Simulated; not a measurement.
## Magnetic state of NaNiO2 from several starts

A self-consistent run ends on one state, which hangs on the start. Several orders of NaNiO2 are therefore started and their energies compared.

Method: PBEsol with U = 6 eV on Ni d; plane-wave spin-polarised DFT, collinear, default PAW files, self-consistent single point.

### Step 1. The structure

It takes space group P6_3/mmc (No. 194, hexagonal). Conventional cell: a = 2.999 Å, b = 2.999 Å, c = 10.679 Å, α = 90.00°, β = 90.00°, γ = 120.00°. Nearest to Na lie 6 O at 2.38 Å. Nearest to Ni lie 6 O at 2.02 Å. Nearest to O lie 3 Ni at 2.02 Å and 3 Na at 2.38 Å. Farther neighbours and most contacts between anions are not listed.

### Step 2. Order 1, typed as ferro ++

The first start has every moment pointing the same way.

The input, input.yaml:

```yaml
crystal:
  lattice:
    - [2.998778031, 0.0, 0.0]
    - [-1.4993890155, 2.5970179552, 0.0]
    - [0.0, 0.0, 10.679021]
  atoms:
    - { symbol: Na, position: [0.33333333, 0.66666667, 0.75] }
    - { symbol: Na, position: [0.66666667, 0.33333333, 0.25] }
    - { symbol: Ni, position: [0.0, 0.0, 0.0], spin: 2.0 }
    - { symbol: Ni, position: [0.0, 0.0, 0.5], spin: 2.0 }
    - { symbol: O, position: [0.66666667, 0.33333333, 0.902896] }
    - { symbol: O, position: [0.33333333, 0.66666667, 0.097104] }
    - { symbol: O, position: [0.33333333, 0.66666667, 0.402896] }
    - { symbol: O, position: [0.66666667, 0.33333333, 0.597104] }
magnetization:
  spin_polarized: true
kpoints:
  mp_grid: { grid: [10, 10, 2] }
hamiltonian:
  xc: pbesol
  hubbard:
    sites: [{ species: Ni, l: d, u_eff: 6.0 }]
    projectors: ortho-atomic
scf:
  occupations: { method: fermi_dirac, width: 0.1 }
checkpoint:
  write: ground.run
  compress: false
  write_wavefunctions: false
  write_every: 100000
```

Started as:

```sh
dft run input.yaml --threads 4 --pin off --max-ram 8192MiB --backend cpu --events-out ev --progress --plain --runs-dir out
```

Numbers of over 12 decimals in the logs are rounded to 6 here.

What it wrote:

```text
Engine: dft, aarch64-unknown-linux-gnu
Pseudopotentials: kind: paw
Pseudopotential: Na, paw, valence charge 9, recommended cutoff 420 eV (normal), Na.paw
Pseudopotential: Ni, paw, valence charge 18, recommended cutoff 420 eV (normal), Ni.paw
Pseudopotential: O, paw, valence charge 6, recommended cutoff 420 eV (normal), O.paw
Functional definition: PBEsol
  exchange = pbesol_x
  correlation = pbesol_c
Crystal: 8 atoms, lattice volume = 83.167 Å³
Basis set: ecut = 420 eV, 1559 PW (Γ)
Bands: 50, of which v1, the nominal top of the filled ones, is band 39 counted from 1 (38 counted from 0)
Symmetry: 24 space group operations
Space group: P63/mmc (ITA 194), of the structure as read, at distance tolerance 4.4e-5 Å
Magnetic group: BNS 194.263 (UNI 1493), of the structure as read, at distance tolerance 4.4e-5 Å
k-points: 28 of 200
Non-local potential: Na, projectors of the file, l = 0: 3, l = 1: 2, l = 2: 1
Non-local potential: Ni, projectors of the file, l = 0: 3, l = 1: 2, l = 2: 3, l = 3: 1
Non-local potential: O, projectors of the file, l = 0: 2, l = 1: 2, l = 2: 1
PAW form: soft (Blöchl's): semilocal exchange-correlation on the pseudo side does not see the compensation charge
PAW frozen core: Na, regenerated for the run's functional, and the local potential with it (the file was generated under x = pbe(κ = 0.804, μ = 0.219515), c = pbe(β = 0.066725))
PAW frozen core: Ni, regenerated for the run's functional, and the local potential with it (the file was generated under x = pbe(κ = 0.804, μ = 0.219515), c = pbe(β = 0.066725))
PAW frozen core: O, regenerated for the run's functional, and the local potential with it (the file was generated under x = pbe(κ = 0.804, μ = 0.219515), c = pbe(β = 0.066725))
PAW one-centre angular grid: Na, 110 points (default); XC on 64 Gauss nodes
PAW one-centre angular grid: Ni, 590 points (default); XC on 64 Gauss nodes
PAW one-centre angular grid: O, 110 points (default); XC on 64 Gauss nodes
Initial density: superposition of atomic densities (chi_scale 0.1, normalization cell, long waves kept (reshape's long-wave potential 0.13 eV rms))
Starting moments: Σ|m| = 4 μB on 2 of 8 sites
Initial wavefunctions: pseudopotential atomic-orbital guess
Functional: x = pbesol(κ = 0.804, μ = 0.123457), c = pbesol(β = 0.046)
SCF iter   1: F=—  HF=-16804.712668 eV  |F-HF|=—  |Δ(HF+E_count)|=         —  Δρ=2.63e-1 (↑8.06e-2 ↓2.63e-1)  dr2=6.83e1  dr2_m=8.46e0  M=1.606 μB ∫|m|=1.634 μB  β_m=0.30  ethr=3.10e-3  ⟨swp⟩=5.8  Hψ=9567  notcnv=0  defer=34
preconditioner: auto → Kerker (q_TF=auto, 2.699 Å⁻¹)  [metal: Δε(μ)=0.030 eV  Ē_g=17.662 eV  σ=0.100 eV  W_gap=0.07  n_scr=38 (ndim 8)  ℏωp=31.0 eV  f_vac=0.001  D(μ)=4.95/eV (n_scr^D=52)]
spin=Collinear: Kerker preconditioning applied to the charge; magnetization (m = ρ↑ − ρ↓) channel mixes plain (no charge-response kernel on spin).
SCF iter   2: F=—  HF=-16797.502732 eV  |F-HF|=—  |Δ(HF+E_count)|=    7.21e0  Δρ=6.10e-2 (↑4.71e-2 ↓6.10e-2)  dr2=4.66e0  dr2_m=2.28e-1  M=3.125 μB ∫|m|=3.151 μB  β_m=1.00  ethr=3.10e-3  ⟨swp⟩=3.5  Hψ=6904  notcnv=0  defer=150
SCF iter   3: F=—  HF=-16797.754220 eV  |F-HF|=—  |Δ(HF+E_count)|=   2.51e-1  Δρ=3.92e-2 (↑3.52e-2 ↓3.92e-2)  dr2=1.45e0  dr2_m=4.59e-1  M=2.017 μB ∫|m|=2.471 μB  β_m=0.30  ethr=3.10e-3  ⟨swp⟩=2.5  Hψ=5856  notcnv=0  defer=148
SCF iter   4: F=—  HF=-16798.379191 eV  |F-HF|=—  |Δ(HF+E_count)|=   6.25e-1  Δρ=2.05e-2 (↑1.78e-2 ↓2.05e-2)  dr2=6.44e-1  dr2_m=1.39e-1  M=2.011 μB ∫|m|=2.685 μB  β_m=1.00  ethr=1.86e-3  ⟨swp⟩=2.8  Hψ=5575  notcnv=0  defer=135
SCF iter   5: F=—  HF=-16798.803566 eV  |F-HF|=—  |Δ(HF+E_count)|=   4.24e-1  Δρ=1.67e-2 (↑8.69e-3 ↓1.67e-2)  dr2=6.47e-1  dr2_m=1.55e-2  M=2.000 μB ∫|m|=2.863 μB  β_m=1.00  ethr=8.26e-4  ⟨swp⟩=2.9  Hψ=4903  notcnv=0  defer=135
SCF iter   6: F=—  HF=-16799.045038 eV  |F-HF|=—  |Δ(HF+E_count)|=   2.41e-1  Δρ=7.52e-3 (↑6.05e-3 ↓7.52e-3)  dr2=1.67e-1  dr2_m=7.04e-3  M=2.000 μB ∫|m|=2.978 μB  β_m=1.00  ethr=8.26e-4  ⟨swp⟩=2.4  Hψ=3817  notcnv=0  defer=132
SCF iter   7: F=—  HF=-16799.148077 eV  |F-HF|=—  |Δ(HF+E_count)|=   1.03e-1  Δρ=5.12e-3 (↑5.12e-3 ↓3.24e-3)  dr2=2.81e-2  dr2_m=1.58e-3  M=2.000 μB ∫|m|=3.035 μB  β_m=1.00  ethr=2.15e-4  ⟨swp⟩=2.1  Hψ=4536  notcnv=0  defer=135
SCF iter   8: F=—  HF=-16799.237739 eV  |F-HF|=—  |Δ(HF+E_count)|=   8.97e-2  Δρ=6.15e-3 (↑6.15e-3 ↓2.90e-3)  dr2=3.94e-2  dr2_m=2.69e-3  M=2.000 μB ∫|m|=3.101 μB  β_m=1.00  ethr=3.60e-5  ⟨swp⟩=2.1  Hψ=3514  notcnv=0  defer=135
SCF iter   9: F=—  HF=-16799.283560 eV  |F-HF|=—  |Δ(HF+E_count)|=   4.58e-2  Δρ=2.45e-3 (↑1.79e-3 ↓2.45e-3)  dr2=1.10e-3  dr2_m=2.77e-3  M=2.000 μB ∫|m|=3.179 μB  β_m=1.00  ethr=3.60e-5  ⟨swp⟩=1.8  Hψ=3470  notcnv=0  defer=135
SCF iter  10: F=—  HF=-16799.319873 eV  |F-HF|=—  |Δ(HF+E_count)|=   3.63e-2  Δρ=4.37e-3 (↑1.15e-3 ↓4.37e-3)  dr2=1.63e-2  dr2_m=2.34e-3  M=2.000 μB ∫|m|=3.256 μB  β_m=1.00  ethr=1.40e-6  ⟨swp⟩=2.0  Hψ=3881  notcnv=0  defer=135
[...]
spin-set hold released at iteration 11 (site moments contracting): the magnetisation degrees of freedom join the quasi-Newton model from the next iteration; the mixer history was flushed
[...]
SCF iter  13: F=—  HF=-16799.384534 eV  |F-HF|=—  |Δ(HF+E_count)|=   2.39e-2  Δρ=2.80e-3 (↑2.80e-3 ↓2.10e-3)  dr2=1.00e-3  dr2_m=4.30e-3  M=2.000 μB ∫|m|=3.455 μB  β_m=0.82  ethr=1.40e-6  ⟨swp⟩=2.0  Hψ=4949  notcnv=0  defer=135
SCF iter  14: F=—  HF=-16799.391148 eV  |F-HF|=—  |Δ(HF+E_count)|=   6.61e-3  Δρ=2.65e-3 (↑3.86e-4 ↓2.65e-3)  dr2=6.01e-3  dr2_m=1.28e-3  M=2.000 μB ∫|m|=3.550 μB  β_m=0.91  ethr=1.28e-6  ⟨swp⟩=2.0  Hψ=5352  notcnv=0  defer=135
SCF iter  15: F=—  HF=-16799.390753 eV  |F-HF|=—  |Δ(HF+E_count)|=   3.95e-4  Δρ=5.91e-4 (↑5.91e-4 ↓3.33e-4)  dr2=3.51e-4  dr2_m=4.20e-5  M=2.000 μB ∫|m|=3.574 μB  β_m=0.93  ethr=1.28e-6  ⟨swp⟩=2.0  Hψ=4961  notcnv=0  defer=135
SCF iter  16: F=—  HF=-16799.390708 eV  |F-HF|=—  |Δ(HF+E_count)|=   4.49e-5  Δρ=1.55e-4 (↑1.45e-4 ↓1.55e-4)  dr2=1.12e-4  dr2_m=1.90e-6  M=2.000 μB ∫|m|=3.584 μB  β_m=0.90  ethr=4.50e-7  ⟨swp⟩=2.0  Hψ=4764  notcnv=0  defer=135
SCF iter  17: F=—  HF=-16799.390697 eV  |F-HF|=—  |Δ(HF+E_count)|=   1.06e-5  Δρ=1.32e-4 (↑1.26e-4 ↓1.32e-4)  dr2=7.41e-5  dr2_m=6.12e-7  M=2.000 μB ∫|m|=3.586 μB  β_m=0.95  ethr=1.44e-7  ⟨swp⟩=2.0  Hψ=3131  notcnv=0  defer=135
SCF iter  18: F=—  HF=-16799.390685 eV  |F-HF|=—  |Δ(HF+E_count)|=   1.21e-5  Δρ=3.07e-5 (↑3.07e-5 ↓2.58e-5)  dr2=4.36e-6  dr2_m=1.84e-7  M=2.000 μB ∫|m|=3.585 μB  β_m=0.89  ethr=9.51e-8  ⟨swp⟩=2.0  Hψ=3058  notcnv=0  defer=137
SCF iter  19: F=—  HF=-16799.390685 eV  |F-HF|=—  |Δ(HF+E_count)|=   3.76e-7  Δρ=1.88e-5 (↑1.69e-5 ↓1.88e-5)  dr2=6.44e-7  dr2_m=2.47e-8  M=2.000 μB ∫|m|=3.584 μB  β_m=0.94  ethr=5.58e-9  ⟨swp⟩=2.3  Hψ=3964  notcnv=0  defer=137
iter 20 met the thresholds in force, and the SCF goes on: an eigenvalue changes by 0.60 meV, over its tolerance of 0.50 meV (output.eigenvalues, Limitations)
SCF iter  20: F=-16799.390685 eV  HF=-16799.390685 eV  |F-HF|=1.23e-8  |Δ(HF+E_count)|=   6.46e-8  Δρ=4.30e-6 (↑4.30e-6 ↓3.94e-6)  dr2=4.06e-8  dr2_m=1.62e-9  M=2.000 μB ∫|m|=3.584 μB  β_m=0.90  ethr=1.28e-10  ⟨swp⟩=1.5  Hψ=7498  notcnv=0
SCF iter  21: F=-16799.390685 eV  HF=-16799.390685 eV  |F-HF|=4.05e-9  |Δ(HF+E_count)|=  7.17e-10  Δρ=1.91e-6 (↑1.51e-6 ↓1.91e-6)  dr2=8.40e-9  dr2_m=2.93e-10  M=2.000 μB ∫|m|=3.584 μB  ethr=5.21e-11  ⟨swp⟩=1.0  Hψ=7015  notcnv=0
SCF 1 converged in 21 iterations: F = -16799.390685 eV  dr2 = 8.40e-9
  greatest PAW one-centre occupation: 1.001 electrons in one spin orbital (limit 2), on the Ni atom at site 2 (counted from 0), in its partial waves of l = 1
SCF converged after 21 iterations
an eigenvalue changed by more than its tolerance at an iteration that met the thresholds in force, so the SCF went on 1 time: the last check found none over its tolerance
Magnetization: 2.0000 μB (40.0000 up, 38.0000 down)
Absolute magnetization: 3.5824 μB (∫|ρ↑−ρ↓|, with the PAW one-centre terms)
Spin contamination: 0.6714 ħ² per cell (⟨S²⟩ above its minimum at these occupations)
Per-site moments (μB) at R_I (Å): [(0.00486758, 0.981674), (0.00486758, 0.981674), (1.324484, 0.832481), (1.324484, 0.832481), (-0.179104, 0.832481), (-0.179104, 0.832481), (-0.179104, 0.832481), (-0.179104, 0.832481)]
Free energy (F): -16799.390685 eV
Harris-Foulkes:  -16799.390685 eV  (|F-HF|=4.05e-9)
Internal energy: -16799.269071 eV  (E = F + TS)
E sigma→0 (E₀):  -16799.329878 eV
Entropy (-TS):   -0.121614 eV (-15.202 meV/atom)
Fermi energy:    8.301349 eV
--- Per-component energies (eV) ---
  E_band       = -1255.339662
  E_kinetic    = 1486.570065
  E_local      = -12728.980880  (includes V_loc(G=0)·N_el)
  E_nonlocal   = 1698.939934
  E_hartree    = 5133.820810
  E_xc         = -533.117987
  E_vxc        = -686.654722  (∫ρ·V_xc dr)
  E_hubbard    = 3.321740  (on-site DFT+U / exact-exchange correction)
  E_vhub       = -43.086674  (the Hubbard potential's part of the band-sum identity)
  E_paw        = -4297.281064  (= ΣΔE_a)
  E_vpaw       = -1249.785104  (= ΣTr[D̂ρ^β])
  E_aug_tail   = 0.011336  (compensation charges beyond the density's cutoff)
  E_ewald      = -7563.198142
  E_core_change = 0.645117  (= ΣΔE_core)
  E_smearing   = -0.121614  (= −TS)
  E_closure    = 0.000000  (closes the sum)
  Σ components = -16799.390685   (vs F -16799.390685, Δ=0.00e0)
Occupation matrices written to <dir>
```

Wall time 8.8 s (4 threads of Arm Neoverse V1, shared host); peak memory 0.55 GiB.

Reading the cycles: dr2 is the Hartree energy of the density residual (eV), the measure of convergence; HF is the Harris–Foulkes estimate of the energy, which meets the free energy F at convergence.

Site moment by atom:

```tsv
atom	site moment (μB)
Na1	0.00
Na2	0.00
Ni3	1.32
Ni4	1.32
O5	-0.18
O6	-0.18
O7	-0.18
O8	-0.18
```

The run ends ferromagnetic, with moments up to 1.32 μB.

### Step 3. Order 2, typed as antiferro q=(0,1/2,0) +−+−

Wavevectors q are in fractions of the reciprocal vectors of the first cell as typed.

Opposed moments come next; the k mesh has the same density, so that energies compare.

The shells start from the occupation matrices of the lowest run so far, in the hope that the orders share one orbital state.

The cell is doubled to 16 atoms to hold this order.

The input, input.yaml:

```yaml
crystal:
  lattice:
    - [2.998778031, 0.0, 0.0]
    - [-2.998778031, 5.1940359104, 0.0]
    - [0.0, 0.0, 10.679021]
  atoms:
    - { symbol: Na, position: [0.33333333, 0.333333335, 0.75] }
    - { symbol: Na, position: [0.33333333, 0.833333335, 0.75] }
    - { symbol: Na, position: [0.66666667, 0.166666665, 0.25] }
    - { symbol: Na, position: [0.66666667, 0.666666665, 0.25] }
    - { symbol: Ni, position: [0.0, 0.0, 0.0], spin: 2.0 }
    - { symbol: Ni, position: [0.0, 0.5, 0.0], spin: -2.0 }
    - { symbol: Ni, position: [0.0, 0.0, 0.5], spin: 2.0 }
    - { symbol: Ni, position: [0.0, 0.5, 0.5], spin: -2.0 }
    - { symbol: O, position: [0.66666667, 0.166666665, 0.902896] }
    - { symbol: O, position: [0.66666667, 0.666666665, 0.902896] }
    - { symbol: O, position: [0.33333333, 0.333333335, 0.097104] }
    - { symbol: O, position: [0.33333333, 0.833333335, 0.097104] }
    - { symbol: O, position: [0.33333333, 0.333333335, 0.402896] }
    - { symbol: O, position: [0.33333333, 0.833333335, 0.402896] }
    - { symbol: O, position: [0.66666667, 0.166666665, 0.597104] }
    - { symbol: O, position: [0.66666667, 0.666666665, 0.597104] }
magnetization:
  spin_polarized: true
kpoints:
  mp_grid: { grid: [10, 5, 2] }
hamiltonian:
  xc: pbesol
  hubbard:
    occupation_matrices:
      a2_more:
        matrix:
          - [0.9955, 0.0, 0.0, 0.0, 0.0]
          - [0.0, 0.9411, 0.0, 0.0, -0.0397]
          - [0.0, 0.0, 0.9411, -0.0397, 0.0]
          - [0.0, 0.0, -0.0397, 0.9658, 0.0]
          - [0.0, -0.0397, 0.0, 0.0, 0.9658]
      a2_less:
        matrix:
          - [0.9962, 0.0, 0.0, 0.0, 0.0]
          - [0.0, 0.53, 0.0, 0.0, -0.3654]
          - [0.0, 0.0, 0.53, -0.3654, 0.0]
          - [0.0, 0.0, -0.3654, 0.7114, 0.0]
          - [0.0, -0.3654, 0.0, 0.0, 0.7114]
      a3_more:
        matrix:
          - [0.9955, 0.0, 0.0, 0.0, 0.0]
          - [0.0, 0.9411, 0.0, 0.0, 0.0397]
          - [0.0, 0.0, 0.9411, 0.0397, 0.0]
          - [0.0, 0.0, 0.0397, 0.9658, 0.0]
          - [0.0, 0.0397, 0.0, 0.0, 0.9658]
      a3_less:
        matrix:
          - [0.9962, 0.0, 0.0, 0.0, 0.0]
          - [0.0, 0.53, 0.0, 0.0, 0.3654]
          - [0.0, 0.0, 0.53, 0.3654, 0.0]
          - [0.0, 0.0, 0.3654, 0.7114, 0.0]
          - [0.0, 0.3654, 0.0, 0.0, 0.7114]
    sites:
      - { site: 4, l: d, u_eff: 6.0, starting_ns: [{ spin: up, occupation_matrix: a2_more }, { spin: down, occupation_matrix: a2_less }] }
      - { site: 5, l: d, u_eff: 6.0, starting_ns: [{ spin: up, occupation_matrix: a2_less }, { spin: down, occupation_matrix: a2_more }] }
      - { site: 6, l: d, u_eff: 6.0, starting_ns: [{ spin: up, occupation_matrix: a3_more }, { spin: down, occupation_matrix: a3_less }] }
      - { site: 7, l: d, u_eff: 6.0, starting_ns: [{ spin: up, occupation_matrix: a3_less }, { spin: down, occupation_matrix: a3_more }] }
    projectors: ortho-atomic
scf:
  occupations: { method: fermi_dirac, width: 0.1 }
  lower_state_search: "off"
checkpoint:
  write: ground.run
  compress: false
  write_wavefunctions: false
  write_every: 100000
output:
  write_density: true
  write_potential: true
  elf: true
  volumetric_format: npy
```

What it wrote:

```text
[...]
Crystal: 16 atoms, lattice volume = 166.334 Å³
Basis set: ecut = 420 eV, 3185 PW (Γ)
Bands: 99, of which v1, the nominal top of the filled ones, is band 78 counted from 1 (77 counted from 0)
Symmetry: 8 space group operations
[...]
k-points: 36 of 100
[...]
Starting moments: Σ|m| = 8 μB on 4 of 16 sites
Starting magnetic order: antiferromagnet; a translation exchanges its spin sublattices: spin-degenerate at every k-point
[...]
the translation (0, 0.5, 0) carries every atom to within crystal.symmetry.tolerance of an atom of its element with the starting moment reversed, but both spin channels are solved: the dense FFT box has an odd point count along it
SCF iter   1: F=—  HF=-33609.953989 eV  |F-HF|=—  |Δ(HF+E_count)|=         —  Δρ=1.48e-1 (↑1.48e-1 ↓1.48e-1)  dr2=8.23e1  dr2_m=7.90e0  M=-0.000 μB ∫|m|=3.931 μB  β_m=0.30  ethr=3.10e-3  ⟨swp⟩=5.6  Hψ=24102  notcnv=0  defer=107
[...]
SCF iter  19: F=-33598.622830 eV  HF=-33598.622830 eV  |F-HF|=1.34e-8  |Δ(HF+E_count)|=   9.15e-9  Δρ=3.05e-6 (↑3.05e-6 ↓2.34e-6)  dr2=2.44e-8  dr2_m=3.70e-9  M=0.000 μB ∫|m|=6.537 μB  ethr=6.41e-11  ⟨swp⟩=10.2  Hψ=26072  notcnv=0
SCF 1 converged in 19 iterations: F = -33598.622830 eV  dr2 = 2.44e-8
[...]
SCF converged after 19 iterations
Magnetization: 0.0000 μB (78.0000 up, 78.0000 down)
Absolute magnetization: 6.5661 μB (∫|ρ↑−ρ↓|, with the PAW one-centre terms)
[...]
Per-site moments (μB) at R_I (Å): [(0.00283539, 0.981674), (-0.00283533, 0.981674), (-0.00283533, 0.981674), (0.00283539, 0.981674), (1.331494, 0.832481), (-1.331492, 0.832481), (1.331494, 0.832481), (-1.331492, 0.832481), (-0.058298, 0.832481), (0.058299, 0.832481), (0.058299, 0.832481), (-0.058298, 0.832481), (0.058299, 0.832481), (-0.058298, 0.832481), (-0.058298, 0.832481), (0.058299, 0.832481)]
Free energy (F): -33598.622830 eV
[...]
Internal energy: -33598.319033 eV  (E = F + TS)
E sigma→0 (E₀):  -33598.470932 eV
Entropy (-TS):   -0.303797 eV (-18.987 meV/atom)
Fermi energy:    8.269253 eV
[...]
--- Specified on-site occupations, and those of the state reported ---
  electrons in the specified blocks: 33.1532 specified, 33.1645 found
  site 5 (l=d) ↑: largest change of an orbital's occupation 0.0092; electrons 3.4790 specified, 3.4790 found; spectral distance 0.0119
[...]
site 6 (l=d) ↓: largest change of an orbital's occupation 0.0092; electrons 3.4790 specified, 3.4789 found; spectral distance 0.0119
[...]
--- Band table (eV; the first three rows and the last of 72) ---
  k-point 0 ↑: bands = [... 74 lower, 7.2331, 7.2585, 8.3522, 8.6055, 8.8035, 8.8316, 11.4457, 11.5148, ... 17 higher]
  k-point 1 ↑: bands = [... 74 lower, 7.2358, 7.2358, 8.4822, 8.4822, 8.8176, 8.8176, 11.4783, 11.4783, ... 17 higher]
  k-point 2 ↑: bands = [... 74 lower, 7.2205, 7.2600, 8.0842, 8.4001, 8.7550, 8.7826, 11.2257, 11.3828, ... 17 higher]
  k-point 35 ↓: bands = [... 74 lower, 6.8156, 6.8156, 8.0677, 8.0677, 8.2123, 8.2123, 11.2668, 11.2668, ... 17 higher]
Occupation matrices written to <dir>
```

Wall time 40 s (4 threads); peak memory 1.3 GiB.

Site moment by atom:

```tsv
atom	site moment (μB)
Na1	0.00
Na2	0.00
Na3	0.00
Na4	0.00
Ni5	1.33
Ni6	-1.33
Ni7	1.33
Ni8	-1.33
O9	-0.06
O10	0.06
O11	0.06
O12	-0.06
O13	0.06
O14	-0.06
O15	-0.06
O16	0.06
```

The run ends antiferromagnetic, with moments up to 1.33 μB, 9.91 meV an atom above the first run in free energy.

### Step 4. Order 3, typed as antiferro q=(0,1/2,1/2) +−+−

A self-consistent run from these starting moments shows which magnetic state they lead to.

The shells start from the occupation matrices of the lowest run so far, in the hope that the orders share one orbital state.

The cell is doubled to 16 atoms to hold this order.

This run holds the same structure in another cell (c 10.679 → 11.092 Å, α 90.0 → 74.3°, β 90.0 → 97.8°).

input.yaml, the sections that differ from step 3:

```yaml
crystal:
  lattice:
    - [2.998778031, 0.0, 0.0]
    - [-2.998778031, 5.1940359104, 0.0]
    - [-1.4993890155, 2.5970179552, 10.679021]
  atoms:
    - { symbol: Na, position: [0.33333333, 0.958333335, 0.75] }
    - { symbol: Na, position: [0.33333333, 0.458333335, 0.75] }
    - { symbol: Na, position: [0.66666667, 0.041666665, 0.25] }
    - { symbol: Na, position: [0.66666667, 0.541666665, 0.25] }
    - { symbol: Ni, position: [0.0, 0.0, 0.0], spin: 2.0 }
    - { symbol: Ni, position: [0.0, 0.5, 0.0], spin: -2.0 }
    - { symbol: Ni, position: [0.0, 0.75, 0.5], spin: 2.0 }
    - { symbol: Ni, position: [0.0, 0.25, 0.5], spin: -2.0 }
    - { symbol: O, position: [0.66666667, 0.715218665, 0.902896] }
    - { symbol: O, position: [0.66666667, 0.215218665, 0.902896] }
    - { symbol: O, position: [0.33333333, 0.284781335, 0.097104] }
    - { symbol: O, position: [0.33333333, 0.784781335, 0.097104] }
    - { symbol: O, position: [0.33333333, 0.131885335, 0.402896] }
    - { symbol: O, position: [0.33333333, 0.631885335, 0.402896] }
    - { symbol: O, position: [0.66666667, 0.868114665, 0.597104] }
    - { symbol: O, position: [0.66666667, 0.368114665, 0.597104] }
kpoints:
  mp_grid: { grid: [9, 9, 9] }
# magnetization, hamiltonian, scf, checkpoint: as in step 3
# output: removed
```

What it wrote:

```text
[...]
Crystal: 16 atoms, lattice volume = 166.334 Å³
Basis set: ecut = 420 eV, 3195 PW (Γ)
Bands: 99, of which v1, the nominal top of the filled ones, is band 78 counted from 1 (77 counted from 0)
Symmetry: 4 space group operations
[...]
k-points: 125 of 729 (time reversal used)
[...]
Starting moments: Σ|m| = 8 μB on 4 of 16 sites
[...]
Free energy (F): -33598.608824 eV
[...]
Internal energy: -33598.303464 eV  (E = F + TS)
E sigma→0 (E₀):  -33598.456144 eV
Entropy (-TS):   -0.305360 eV (-19.085 meV/atom)
Fermi energy:    8.266758 eV
[...]
--- Specified on-site occupations, and those of the state reported ---
  electrons in the specified blocks: 33.1532 specified, 33.1651 found
[...]
Occupation matrices written to <dir>
[key lines of the parts left out:]
SCF converged after 18 iterations
Magnetization: 0.0001 μB (78.0001 up, 77.9999 down)
```

Wall time 3 min (4 threads); peak memory 3.2 GiB.

Site moment by atom:

```tsv
atom	site moment (μB)
Na1	0.00
Na2	0.00
Na3	0.00
Na4	0.00
Ni5	1.33
Ni6	-1.33
Ni7	1.33
Ni8	-1.33
O9	0.05
O10	-0.05
O11	0.06
O12	-0.06
O13	0.06
O14	-0.06
O15	-0.05
O16	0.05
```

The run ends antiferromagnetic, with moments up to 1.33 μB, 10.8 meV an atom above the first run in free energy.

(Continued in part 2 of 2.)

[Logs and program files are shortened in this print: banners, set-up blocks, solver, clock and traceback lines can be left out without a mark of their own.]

[Logs are printed without paths, hosts, clocks, repeated set-up lines and the standing remarks that a program may print on its own settings, such as how far it seeks lower states.]

[Hosts, paths, dates, database ids (printed as entryN), source tags and the programs' standing remarks are cut or masked in the printed files.]

[Where a cell is said to come from a database of computed structures, the database is the Materials Project.]
